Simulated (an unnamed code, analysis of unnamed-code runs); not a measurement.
# Reproducing a measured hyperfine coupling: Mn2+ on a Ca site in CaF2, part 2 of 2

Aim: the hyperfine coupling of the Mn2+ on a Ca site in CaF2, to be set beside the measurement. Set-up: HSE06 on PBE structures, 108-site cell, PBE lattice, 420 eV, k: the single point 1/4 1/4 1/4 then the zone centre alone. The model is a cell of 108 host atoms with 1 Ca taken out and 1 Mn put in. The isotropic coupling follows from the spin density at the nucleus, the nuclear g-factor and the total spin. Exact exchange opens the gap, stiffens bonds and lessens the self-interaction error, at many times the cost.

unnamed code; HSE06 on PBE structures, 108-site cell, PBE lattice, 420 eV, k: the single point 1/4 1/4 1/4 then the zone centre alone.

So far: Set-up; Relaxation, charge 0.

## Step 2: Relaxation, charge 0 (continued)

Level of this step: plane-wave PAW DFT, PBE; relaxation of all atoms of a defect supercell (unnamed code).

Step by step:

| step | energy less that of the first step (eV) | largest force component (eV/Å) |
| --- | --- | --- |
| 1 | 0.0000 | 0.2265 |
| 2 | -0.0983 | 0.0499 |
| 3 | -0.1051 | 0.0242 |
| 4 | -0.1062 | 0.0061 |

Forces are held to the 4 operations that the run works with; a distortion that breaks them can't arise in this run.

The atoms that moved most (Å):

| atom | dx | dy | dz | length |
| --- | --- | --- | --- | --- |
| F89 | 0.037 | 0.037 | -0.037 | 0.064 |
| F45 | -0.037 | -0.037 | 0.037 | 0.064 |
| F80 | 0.035 | -0.036 | 0.036 | 0.062 |
| F78 | 0.036 | -0.035 | -0.036 | 0.062 |
| F56 | -0.036 | 0.035 | 0.036 | 0.062 |
| F54 | -0.035 | 0.036 | -0.036 | 0.062 |
| F92 | -0.036 | -0.036 | -0.035 | 0.062 |
| F42 | 0.036 | 0.036 | 0.035 | 0.062 |

Neighbours of Mn91 at the end:

| atom | distance (Å) |
| --- | --- |
| F89 | 2.322 |
| F45 | 2.322 |
| F78 | 2.324 |
| F80 | 2.324 |
| F56 | 2.324 |
| F54 | 2.324 |
| F42 | 2.324 |
| F92 | 2.324 |

Read from the output:

* free energy: -125910.0767 eV
* total moment: 5 μB
* integral of the absolute spin density: 5.021 μB
* spin contamination: 0.004044

The relaxation ends 1.0 meV an atom lower, with a largest force component of 0.0061 eV/Å.

## Step 3: Contact spin densities

The relaxed structure is kept, and the final numbers are taken at the final level and k-points.

This step: plane-wave PAW DFT, HSE06; single point of a defect supercell on the structure relaxed with PBE.

Input file point/input.yaml:

```yaml
crystal:
  lattice:
    - [0.0, 8.26565281, 8.26565281]
    - [8.26565281, 0.0, 8.26565281]
    - [11.02087041, 11.02087041, 0.0]
  atoms:
    - { symbol: Ca, position: [-6.0585e-05, 6.0585e-05, 0.0] }
    - { symbol: F, position: [0.083128716, 0.083384524, 0.06283557] }
[... 13 atom lines left out ...]
    - { symbol: Ca, position: [-0.001827832, 0.333262911, 0.25145439] }
[... 25 atom lines left out ...]
    - { symbol: F, position: [0.58546418, 0.252130847, 0.439176788] }
[... 2 atom lines left out ...]
    - { symbol: F, position: [0.585557852, 0.252224518, 0.682487872] }
[... 8 atom lines left out ...]
    - { symbol: F, position: [0.585474635, 0.576826681, 0.43917733] }
[... 1 atom line left out ...]
    - { symbol: F, position: [0.423173319, 0.414525365, 0.56082267] }
[... 21 atom lines left out ...]
    - { symbol: F, position: [0.910160015, 0.252141302, 0.43917733] }
[... 1 atom line left out ...]
    - { symbol: F, position: [0.747858698, 0.089839985, 0.56082267] }
[... 1 atom line left out ...]
    - { symbol: Ca, position: [0.666737089, 0.001827832, 0.74854561] }
[... 6 atom lines left out ...]
    - { symbol: F, position: [0.747775482, 0.414442148, 0.317512128] }
[... 1 atom line left out ...]
    - { symbol: Mn, position: [0.666666667, 0.333333333, 0.5], spin: 5.0 }
    - { symbol: F, position: [0.747869153, 0.41453582, 0.560823212] }
[... 7 atom lines left out ...]
    - { symbol: Ca, position: [0.666596245, 0.664838835, 0.25145439] }
[... 7 atom lines left out ...]
    - { symbol: F, position: [0.916615476, 0.916871284, 0.93716443] }
basis:
  ecutwfc: 420
  xc_grid: 2
hamiltonian:
  xc: hse06
kpoints:
  mp_grid: { grid: [1, 1, 1] }
magnetization:
  spin_polarized: true
  initial_magnetization: 5
  spin_locking: { lock_magnetization: hard }
scf:
  occupations: { method: fermi_dirac, width: 0.01 }
  max_iter: 120
output:
  forces: true
  efg: {}
  eigenvalues: true
checkpoint:
  read: "../relax.run"
```

The run is started by

```bash
$ dft run input.yaml --threads 4 --pin off --max-ram 14131MiB --backend cpu --events-out ev --progress --plain --runs-dir out
```

Numbers of over 12 decimals in the logs are rounded to 6 here.

Log:

```text
[...]
Warning: checkpoint.read: hamiltonian.xc differs: saved pbe, current hse06; the SCF iterates under this deck's functional from the saved state
exact exchange: scf.exx.singularity resolves to wigner_seitz, which cuts the screened interaction at the faces of the exchange supercell's Wigner-Seitz cell, so that each pair interacts once, at the shortest of its separations (the periodic images that this [...]
[...]
Crystal: 108 atoms, lattice volume = 1505.914 Å³
Basis set: ecut = 420 eV, 29551 PW (Γ), exchange–correlation on 160×160×216 points (8 copies of the dense FFT grid, shifted against one another)
Bands: 545, of which v1, the nominal top of the filled ones, is band 435 counted from 1 (434 counted from 0)
Symmetry: 4 space group operations
[...]
k-points: 1
[...]
Starting moments: Σ|m| = 5 μB on 1 of 108 sites; this step starts from the density that it was given
[...]
atom  56  F  V_zz =    +1.879328   η = 0.0053   by run symmetry: allowed
[...]
atom  78  F  V_zz =    +1.879328   η = 0.0053   by run symmetry: allowed
[...]
atom  80  F  V_zz =    +1.879328   η = 0.0053   by run symmetry: allowed
[...]
atom  82  Ca V_zz =    -0.171294   η = 0.9829   by run symmetry: allowed
[...]
atom  89  F  V_zz =    +1.888783   η = 0.0008   by run symmetry: allowed
[...]
atom  91  Mn V_zz =    -0.011395   η = 0.1807   by run symmetry: allowed
[...]
atom  92  F  V_zz =    +1.880998   η = 0.0052   by run symmetry: allowed
[...]
--- Band table (eV) ---
[...]
[key lines of the parts left out:]
Magnetization: 5.0000 μB (437.0000 up, 432.0000 down)
Free energy (F): -125929.671773 eV
Fermi energy:    6.825139 (↑ 6.825139, ↓ 5.982859) eV
```

Run time: 30 min. Hardware: 4 threads of Arm Neoverse V2, shared host; peak memory 7.4 GiB; 2 h of CPU time.

Read from the output:

```yaml
free_energy: -125929.6718 eV
total_moment: 5 μB
integral_of_the_absolute_spin_density: 5.028 μB
spin_contamination: 0.002737
```

The largest moments in the atoms' spheres: Mn91 4.49, F89 0.02, F45 0.02, F56 0.02, F54 0.02, F80 0.02 μB.

Isotropic hyperfine couplings from the contact spin densities (Fermi contact term with core polarisation, no dipolar part), the largest:

| atom | isotope | distance from the centre (Å) | contact spin density (e/Å³) | A (MHz) |
| --- | --- | --- | --- | --- |
| Mn91 | 55Mn | 0.00 | -7.03 | -230.3 |
| F45 | 19F | 2.32 | 0.231 | 28.8 |
| F89 | 19F | 2.32 | 0.231 | 28.8 |
| F54 | 19F | 2.32 | 0.230 | 28.7 |
| F56 | 19F | 2.32 | 0.230 | 28.7 |
| F78 | 19F | 2.32 | 0.230 | 28.7 |
| F80 | 19F | 2.32 | 0.230 | 28.7 |
| F42 | 19F | 2.32 | 0.230 | 28.7 |
| F92 | 19F | 2.32 | 0.230 | 28.7 |
| F8 | 19F | 4.56 | 5.7e-4 | 0.1 |

## Step 4: Outcome

```yaml
55mn_isotropic: -230.3 MHz
integral_of_the_absolute_spin_density: 5.03 μB
time_of_the_whole_chain: 34 min on 4 threads
```

In words: 55Mn, isotropic: computed -230.3 MHz, measured -293.2 MHz; 62.9 MHz (21 %) smaller in size than the measurement. Only the isotropic (Fermi contact) part is computed, with core polarisation; no vibrational averaging. Limits: the zone centre alone is a coarse sampling for this cell; the structure comes from another functional than the final numbers.

[Logs are printed without paths, hosts, clocks, repeated set-up lines and the standing remarks that a program may print on its own settings, such as how far it seeks lower states.]

[Hosts, paths, dates, database ids (printed as entryN), source tags and the programs' standing remarks are cut or masked in the printed files.]

[For some hosts the program warned that the k-mesh of the response run may be too coarse for force constants and the static dielectric constant; such warnings are not shown here.]
